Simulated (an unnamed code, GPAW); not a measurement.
# Optical response of a layer of Ba2SrP2 (model structure), part 2 of 2

Wanted: the polarisability per area and the absorbance of a Ba2SrP2 (model structure) sheet. The cell was made here by substitution or stacking, whether or not such a phase is known. The cell is first relaxed with the unnamed code.

GPAW 26.7.0; DFT, LDA, plane-wave PAW (GPAW data sets), scalar-relativistic, RPA, optical limit.

So far: The starting structure; Relaxation.

### Step 3. Ground state

First the ground state: is it a metal or has it a gap?

This step: DFT, LDA, plane-wave PAW (GPAW data sets), scalar-relativistic, ground state (GPAW 26.7.0).

The cell differs from the one that the last finished run ended in (c 36.834 → 22.009 Å).

Input file gs.py:

```python
from ase import Atoms
from ase.dft.bandgap import bandgap
from gpaw import GPAW, PW, FermiDirac

atoms = Atoms(['Ba', 'Ba', 'Sr', 'P', 'P'],
              cell=[[4.54757233, 0.00000000, 0.00000000],
                    [-2.27378617, 3.93831316, 0.00000000],
                    [0.00000000, 0.00000000, 22.00948249]],
              scaled_positions=[[0.00000000, 1.00000000, 0.35497874],
                                [0.33333333, 0.66666667, 0.64502126],
                                [0.66666667, 0.33333333, 0.50000000],
                                [1.00000000, 1.00000000, 0.58143716],
                                [0.33333333, 0.66666667, 0.41856284]],
              pbc=[True, True, False])
atoms.calc = GPAW(mode=PW(500), xc='LDA', kpts={'size': (6, 6, 1), 'gamma': True},
                  occupations=FermiDirac(0.05), maxiter=150, txt='gs.txt')
print('energy (eV)', atoms.get_potential_energy())
print('Fermi level (eV)', atoms.calc.get_fermi_level())
print('valence electrons', atoms.calc.get_number_of_electrons())
print('gap (eV)', bandgap(atoms.calc, output=None)[0])
print('direct gap (eV)', bandgap(atoms.calc, direct=True, output=None)[0])
atoms.calc.write('gs.gpw')
```

The run is started by

```console
$ OMP_NUM_THREADS=1 python gs.py
```

Numbers of over 12 decimals in the logs are rounded to 6 here.

The log of the run:

```text
__  _  _
 | _ |_)|_||  |
 |__||  | ||/\| - 26.7.0

Versions:
  Python: 3.12.14
  ASE:    3.29.0
  Numpy:  2.5.5
  Scipy:  1.18.1
  Libxc:  7.0.0

Input parameters:
  mode=PW(ecut=500.0),
  kpts=MonkhorstPack(size=(6, 6, 1), gamma=True),
  maxiter=150,
  occupations=Occupations(name='fermi-dirac', width=0.05, fixmagmom=False),
  xc=XC(name='LDA')

Diagonalizing LCAO Hamiltonian
Converting LCAO to pw mode

             Ba     P

                  Sr

             P
         Ba

Atoms  # Å, Bohr magnetons
|   | symbol |         x |        y |         z |    initial magnetic moments |
| 0 |     Ba | -2.273786 | 3.938313 |  7.812898 | ( 0.0000,  0.0000,  0.0000) |
| 1 |     Ba | -0.000000 | 2.625542 | 14.196584 | ( 0.0000,  0.0000,  0.0000) |
| 2 |     Sr |  2.273786 | 1.312771 | 11.004741 | ( 0.0000,  0.0000,  0.0000) |
| 3 |      P |  2.273786 | 3.938313 | 12.797131 | ( 0.0000,  0.0000,  0.0000) |
| 4 |      P | -0.000000 | 2.625542 |  9.212351 | ( 0.0000,  0.0000,  0.0000) |

Unit cell  # Å
| periodic |         x |        y |         z |   lengths |     angles |
|      yes |  4.547572 | 0.000000 |  0.000000 |  4.547572 |  90.000000 |
|      yes | -2.273786 | 3.938313 |  0.000000 |  4.547572 |  90.000000 |
|       no |  0.000000 | 0.000000 | 22.009482 | 22.009482 | 120.000000 |

Number of symmetries: 2
Symmetry operations  # r_c * U_cc + t_c -> r_c
|   | kind |            matrix            |
| 0 |  E   |  1, 0, 0,  0, 1, 0,  0, 0, 1 |
| 1 |  σ   |  0,-1, 0, -1, 0, 0,  0, 0, 1 |

BZ-sampling:
  Number of BZ points: 36
  Number of IBZ points: 13

  Monkhorst-Pack size: [6, 6, 1]
  Monkhorst-Pack shift: [0.083333, 0.083333, 0.0]

K-points  # in reciprocal-cell coordinates
|     |                                coordinates |     weight |
|   0 | (  0.00000000,   0.00000000,   0.00000000) | 0.02777778 |
|   1 | (  0.16666667,  -0.16666667,   0.00000000) | 0.05555556 |
|   2 | (  0.16666667,   0.00000000,   0.00000000) | 0.11111111 |
|   3 | (  0.16666667,   0.16666667,   0.00000000) | 0.05555556 |
|   4 | (  0.33333333,  -0.33333333,   0.00000000) | 0.05555556 |
|   5 | (  0.33333333,  -0.16666667,   0.00000000) | 0.11111111 |
|   6 | (  0.33333333,   0.00000000,   0.00000000) | 0.11111111 |
|   7 | (  0.33333333,   0.16666667,   0.00000000) | 0.11111111 |
|   8 | (  0.33333333,   0.33333333,   0.00000000) | 0.05555556 |
|   9 | (  0.50000000,   0.00000000,   0.00000000) | 0.05555556 |
| ... |                                            |            |
|  12 | (  0.50000000,   0.50000000,   0.00000000) | 0.02777778 |

Plane wave coefficients: 10045
Cutoff: 500.0 eV

Spin-components: 1 (collinear spins)
Bands:           23
Projectors:      27
Spin-degeneracy: 2
Datatype:        complex128

Parallelization:
  kpt:    1
  domain: 1
  band:   1

Density:
  Valence electrons: 40.0
  Components: 1
  Grid points: [ 24  24 120]
  Charge: 0.0  # |e|

Potential:
  Grid points: [ 24  24 120]

species:
  Ba:
    name:    Barium
    id:
    Z:       56.0
    valence: 10
    core:    46
    charge:  0.0  # [|e|]
    compensation charges:
      type: gauss
      rc: 0.37  # [Å]
      lmax: 2
    cutoffs:
      filter: 2.06  # [Å]
      core: 2.33  # [Å]
    projectors
    | kind |    occ | energy [eV] | rcut [Å] |
    |   5s |  2.000 |     -33.774 |    1.164 |
    |   6s |  2.000 |      -3.346 |    1.164 |
    |   5p |  6.000 |     -18.813 |    1.164 |
    |    p |        |       0.000 |    1.164 |
    |    d |        |       0.000 |    1.164 |
    |    d |        |      27.211 |    1.164 |

    Using partial waves for Ba as LCAO basis

  Sr:
    name:    Strontium
    id:
    Z:       38.0
    valence: 10
    core:    28
    charge:  0.0  # [|e|]
    compensation charges:
      type: gauss
      rc: 0.40  # [Å]
      lmax: 2
    cutoffs:
      filter: 2.39  # [Å]
      core: 1.85  # [Å]
    projectors
    | kind |    occ | energy [eV] | rcut [Å] |
    |   4s |  2.000 |     -40.901 |    1.291 |
    |   5s |  2.000 |      -3.641 |    1.291 |
    |   4p |  6.000 |     -22.864 |    1.291 |
    |    p |        |       4.348 |    1.291 |
    |    d |        |       0.000 |    1.254 |

    Using partial waves for Sr as LCAO basis

  P:
    name:    Phosphorus
    id:
    Z:       15.0
    valence: 5
    core:    10
    charge:  0.0  # [|e|]
    compensation charges:
      type: gauss
      rc: 0.30  # [Å]
      lmax: 2
    cutoffs:
      filter: 1.69  # [Å]
      core: 1.81  # [Å]
    projectors
    | kind |    occ | energy [eV] | rcut [Å] |
    |   3s |  2.000 |     -14.015 |    0.953 |
    |   3p |  3.000 |      -5.596 |    0.953 |
    |    s |        |      13.197 |    0.953 |
    |    p |        |      21.615 |    0.953 |
    |    d |        |       0.000 |    0.953 |

    Using partial waves for P as LCAO basis

Reference energy: -547157.493783  # eV

eigensolver:
  PPCG
  Converge bands: occupied
  niter=2

density mixing:
  MSR1-Mixer
  Pratt-step length: 0.05
  Maximum mixing coefficient: 0.75
  Old densities: 10
  SVD Regularization: 0.005
  Good broyden scale: 1.0
  Trust region scale: 1.0
  Backstep threshold: 4.0
  History deletion threshold: 6.0
  Fourier metric: weight=20.0, sigma=0.015

occupation numbers:
  Fermi-Dirac:
    width: 0.0500  # eV

poisson solver:
  ecut: 4000.0  # eV

xc functional:
  name: None

convergence criteria:
- Maximum [total energy] change in last 3 cyles: 0.0005 eV / valence electron
- Maximum integral of absolute [dens]ity change: 0.0001 electrons / valence electron
- Maximum integral of absolute [eigenst]ate change: 4e-08 eV^2 / valence electron
maximum number of iterations: 150

SCF iterations
|iter     |      energy | eigst |  dens |
|iter:   1||  -25.744841 | -0.11 |       |
|iter:   2||  -24.867341 | -1.64 | -0.91 |
|iter:   3||  -22.740012 | -0.99 | -0.96 |
|iter:   4||  -22.727935 | -1.83 | -1.42 |
|iter:   5||  -22.769616 | -1.89 | -1.64 |
|iter:   6||  -22.677004 | -2.43 | -1.69 |
|iter:   7||  -22.677617 | -3.56 | -2.52 |
|iter:   8||  -22.677952c| -4.87 | -2.99 |
|iter:   9||  -22.677795c| -5.98 | -3.55 |
|iter:  10||  -22.677869c| -6.30 | -3.72 |
|iter:  11||  -22.677843c| -7.37 | -4.18c|
|iter:  12||  -22.677847c| -7.83c| -4.92c|

Converged in 12 steps
Energy contributions relative to reference atoms: (reference = -547157.493783)

Energy contributions:
  Kinetic:          24.816532
  Coulomb:         -16.202092
  Zero:             -0.368978
  External:          0.000000
  Xc:              -30.920416
  Entropy:          -0.005786
  Spinorbit:         0.000000
  ----------------------------
  Free energy:     -22.680740
  Extrapolated:    -22.677847

dipole moment: (-20.781605, -33.937255, 0.000019)  # |e|*Ang

Fermi level: 1.241
Eigenvalues  # (at kpt = [0.000, 0.000, 0.000])
| band index |      eig [eV] | occ [0-2] |
|          0 |       -32.744 |     2.000 |
|        ... |               |           |
|         12 |        -6.858 |     2.000 |
|         13 |        -6.472 |     2.000 |
|         14 |        -0.845 |     2.000 |
|         15 |         0.259 |     2.000 |
|         16 |         0.454 |     2.000 |
|         17 |         0.454 |     2.000 |
|         18 |         0.884 |     1.998 |
|         19 |         0.884 |     1.998 |
|         20 |         1.298 |     0.485 |
|         21 |         1.572 |     0.003 |
|         22 |         2.955 |     0.000 |

Gap: 0.293 eV
Transition (v -> c):
  (s=0, k=3, n=19, [0.17, 0.17, 0.00]) -> (s=0, k=0, n=20, [0.00, 0.00, 0.00])
Direct/indirect transitions are different
Direct gap: 0.415 eV
Transition at: (s=0, k=0, n=19, [0.00, 0.00, 0.00])
vacuum-level: 3.105  # V

--- standard output ---
energy (eV) -22.677847
Fermi level (eV) 1.241456
valence electrons 40.0
gap (eV) 0.292800
direct gap (eV) 0.414741
```

Read-outs, printed or worked out from the files:

```
energy                 : -22.68 eV
Fermi energy           : 1.241 eV
gap on the k-mesh      : 0.2928 eV
direct gap on the mesh : 0.4147 eV
electrons              : 40
```

There is a gap, 0.29 eV on this mesh (points off the mesh can give less), so no carriers' term is needed.

### Step 4. Coarser mesh, 6×6×1

A change of the response mesh tests the sum over the zone.

This step: DFT, LDA, plane-wave PAW (GPAW data sets), scalar-relativistic, bands at fixed density (GPAW 26.7.0).

Input file nscf.py:

```python
from ase.dft.bandgap import bandgap
from gpaw import GPAW, FermiDirac

calc = GPAW('gs.gpw').fixed_density(kpts={'size': (6, 6, 1), 'gamma': True}, nbands=88, convergence={'bands': 82},
                                    occupations=FermiDirac(0.001), txt='nscf.txt')
print('gap (eV)', bandgap(calc, output=None)[0])
print('direct gap (eV)', bandgap(calc, direct=True, output=None)[0])
print('top band over the Fermi level (eV)', min(calc.get_eigenvalues(kpt=k)[81] for k in range(len(calc.get_ibz_k_points()))) - calc.get_fermi_level())
calc.write('full.gpw', mode='all')
```

The run is started by

```console
$ OMP_NUM_THREADS=1 python nscf.py
```

The log of the run:

```text
Diagonalizing LCAO Hamiltonian
Converting LCAO to pw mode
convergence criteria:
- Maximum integral of absolute [eigenst]ate change: 4e-08 eV^2 / valence electron
maximum number of iterations: 150

SCF iterations
|iter     |      energy | eigst |  dens |
|iter:   1||             | +3.63 |       |
|iter:   2||             | +2.28 |       |
|iter:   3||             | +1.31 |       |
|iter:   4||             | +0.35 |       |
|iter:   5||             | -0.47 |       |
|iter:   6||             | -1.17 |       |
|iter:   7||             | -1.83 |       |
|iter:   8||             | -2.37 |       |
|iter:   9||             | -2.94 |       |
|iter:  10||             | -3.44 |       |
|iter:  11||             | -3.97 |       |
|iter:  12||             | -4.43 |       |
|iter:  13||             | -4.93 |       |
|iter:  14||             | -5.39 |       |
|iter:  15||             | -5.86 |       |
|iter:  16||             | -6.31 |       |
|iter:  17||             | -6.74 |       |
|iter:  18||             | -7.04 |       |
|iter:  19||             | -7.31 |       |
|iter:  20||             | -7.62c|       |
SCF steps: 20
  __  _  _
 | _ |_)|_||  |
 |__||  | ||/\| - 26.7.0

Versions:
  Python: 3.12.14
  ASE:    3.29.0
  Numpy:  2.5.5
  Scipy:  1.18.1
  Libxc:  7.0.0

Input parameters:
  mode=PW(ecut=500.0),
  convergence={'bands': 82},
  gpts=array([ 24,  24, 120]),
  kpts=MonkhorstPack(size=(6, 6, 1), gamma=True),
  maxiter=150,
  nbands=88,
  occupations=Occupations(name='fermi-dirac', width=0.001, fixmagmom=False),
  parallel={},
  xc=XC(name='LDA')

--- standard output ---
gap (eV) 0.292800
direct gap (eV) 0.414741
top band over the Fermi level (eV) 14.158637
```

### Step 5. Dielectric function on the coarser mesh, 6×6×1

The spectrum is a sum over the zone, so the mesh is the first thing to converge.

This step: DFT, LDA, plane-wave PAW (GPAW data sets), scalar-relativistic, RPA, optical limit (GPAW 26.7.0).

Input file df.py:

```python
from gpaw.response.df import DielectricFunction

df = DielectricFunction('full.gpw', frequencies={'type': 'nonlinear', 'domega0': 0.03, 'omega2': 8},
                        ecut=80,
                        eta=0.1,
                        nbands=82,
                        truncation='2D',
                        txt='df.txt')
for direction in ['x']:
    df.get_polarizability(xc='RPA', direction=direction, filename=f'df_{direction}.csv')
```

The run is started by

```console
$ OMP_NUM_THREADS=1 python df.py
```

The log of the run:

```text
Using integrator: PointIntegrator
NonLinearFrequencyDescriptor(from 0.000 to 49.084 eV, 463 points)
Nonperiodic BCs:  [False False  True]
Using integrator: PointIntegrator
NonLinearFrequencyDescriptor(from 0.000 to 49.084 eV, 463 points)
Nonperiodic BCs:  [False False  True]

Calculating chi0 body with:
    Ground state adapter containing:
    Number of spins: 1
    Number of kpoints: 36
    Number of irreducible kpoints: 13
    Number of completely occupied states: 20
    Number of partially occupied states: 20

    Linear response parametrization:
    q_c: [0.0, 0.0, 0.0]
    Number of frequency points: 463
    Planewave cutoff: 80.0
    Number of bands: 82
    Number of planewaves: 663
    Broadening (eta): 0.1

Integrating chi0 body.

Symmetries of q_c:
    Direct symmetries (Uq -> q): 2
    Indirect symmetries (TUq -> q): 2
In total 4 allowed symmetries.

13 groups of equivalent kpoints. 63.888889% reduction.

Integral kind: spectral function

Calculating chi0 optical extensions with:
    Ground state adapter containing:
    Number of spins: 1
    Number of kpoints: 36
    Number of irreducible kpoints: 13
    Number of completely occupied states: 20
    Number of partially occupied states: 20

    Linear response parametrization:
    Number of frequency points: 463
    Planewave cutoff: 80.0
    Number of bands: 82
    Number of planewaves: 663
    Broadening (eta): 0.1
Integrating chi0 head and wings.

Symmetries of q_c:
    Direct symmetries (Uq -> q): 2
    Indirect symmetries (TUq -> q): 2
In total 4 allowed symmetries.

13 groups of equivalent kpoints. 63.888889% reduction.

Integral kind: spectral function wings
```

Numbers from this step:

- static polarisability along x: 13.95 Å

Some rows of df_x.csv (energy; Re and Im without local fields; Re and Im with them):

```text
0.000000, 15.498379, -0.000000, 13.947905, -0.000000
0.460735, 7.502396, 11.077935, 6.038974, 10.995969
0.943989, 7.911378, 4.446030, 6.255984, 4.053570
1.451455, 5.620328, 6.203943, 4.199847, 5.493085
1.984998, 8.369502, 6.904085, 6.175373, 5.346767
2.546682, 3.093937, 9.504393, 3.284815, 6.730764
3.138794, 0.885291, 7.569282, 1.684879, 5.721555
3.763875, 1.093940, 4.637743, 1.166766, 3.900501
4.424758, -0.293424, 4.518867, 0.061236, 4.124004
5.124608, -0.729069, 5.293731, -0.153854, 4.794896
5.866977, -0.878190, 3.887001, -0.443440, 3.258455
6.655862, -1.040891, 3.642882, -0.425732, 3.102768
7.495775, -2.339265, 2.120085, -1.910824, 2.794932
8.391833, -1.699253, 1.115295, -1.817208, 1.359717
9.349861, -0.896506, 0.757132, -1.033628, 0.672931
10.376517, -0.720512, 0.784897, -0.637697, 0.621237
11.479449, -0.584143, 0.553178, -0.557665, 0.547227
12.667487, -0.258095, 0.481295, -0.245404, 0.432902
13.950874, 0.355041, 0.583032, -0.034858, 0.566907
```

The absorbance of the free sheet, E ∥ x has structure finer than the step of the table below, so its rows give means over 0.5 eV, whole bins alone (the curve runs from 0 to 14.1 eV). Peaks (eV: height): 0.43: 3.30, 1.25: 5.59, 3.18: 10.7, 4.20: 11.1, 5.03: 14.3, 6.12: 13.4, 6.82: 13.6.

Sum at mesh points, not converged in k; values under the direct gap are tails of Lorentzian lines. Absorbance of the free sheet, E ∥ x against photon energy; means over each step:

```csv
photon energy (eV),"absorbance of the free sheet, E ∥ x (%)"
0.5,2.03
1.0,3.18
1.5,4.39
2.0,6.07
2.5,9.27
3.0,9.68
3.5,8.43
4.0,9.11
4.5,9.17
5.0,12.3
5.5,11.8
6.0,12.1
6.5,10.8
7.0,11.7
7.5,10.5
8.0,8.37
8.5,5.67
9.0,4.50
9.5,4.11
10.0,3.85
10.5,4.05
11.0,3.74
11.5,3.68
12.0,3.14
12.5,3.12
13.0,3.91
13.5,4.02
```

The Im polarisability per area, E ∥ x has structure finer than the step of the table below, so its rows give means over 0.5 eV, whole bins alone (the curve runs from 0 to 14.1 eV). Peaks (eV: height): 0.43: 12.5, 1.21: 7.53, 2.59: 6.80, 5.03: 5.24.

Sum at mesh points, not converged in k; values under the direct gap are tails of Lorentzian lines. The Im polarisability per area, E ∥ x by photon energy; means over each step:

```csv
photon energy (eV),"Im polarisability per area, E ∥ x (Å)"
0.5,6.93
1.0,5.10
1.5,4.92
2.0,5.05
2.5,6.43
3.0,5.64
3.5,4.18
4.0,3.94
4.5,3.56
5.0,4.43
5.5,3.86
6.0,3.63
6.5,2.94
7.0,3.01
7.5,2.47
8.0,1.81
8.5,1.12
9.0,0.825
9.5,0.710
10.0,0.630
10.5,0.632
11.0,0.554
11.5,0.522
12.0,0.424
12.5,0.405
13.0,0.492
13.5,0.488
```

### Step 6. What came out

| Item | Value |
| --- | --- |
| static polarisability along x | 13.9 Å |

**Reading.** At this level (LDA, RPA) the Ba2SrP2 sheet has a static in-plane polarisability of 13.95 Å and absorbs 6.9 % of green light at normal incidence. On the mesh the gap is 0.29 eV and the least direct gap 0.41 eV, so on this mesh the band edges lie at different points. Excitons and phonon-assisted transitions are missing; LDA gaps are as a rule too small, which pulls the onset down and the polarisability up. Spin-orbit coupling is left out although heavy atoms are present. The curves end at 14 eV, about where the summed bands run out. GPAW gives the polarisability directly, with the Coulomb interaction cut off across the sheet. The gap is small and seen on the mesh alone; bands may touch between the points, and no carriers' term was added. The sum runs over mesh points 0.27 Å⁻¹ apart with no interpolation, so peaks are partly noise of the mesh; over so small a direct gap single mesh points weigh heavily, so ε∞, n and their changes from run to run can be far off. Besides steps told in other documents, this task had 1 step that ran out of time; those not told in a step above aren't shown.

[Machine, clock and banner lines and Python warnings are left out of the logs.]

[Logs are printed without paths, hosts, clocks, repeated set-up lines and the standing remarks that a program may print on its own settings, such as how far it seeks lower states.]

[Hosts, paths, dates, database ids (printed as entryN), source tags and the programs' standing remarks are cut or masked in the printed files.]
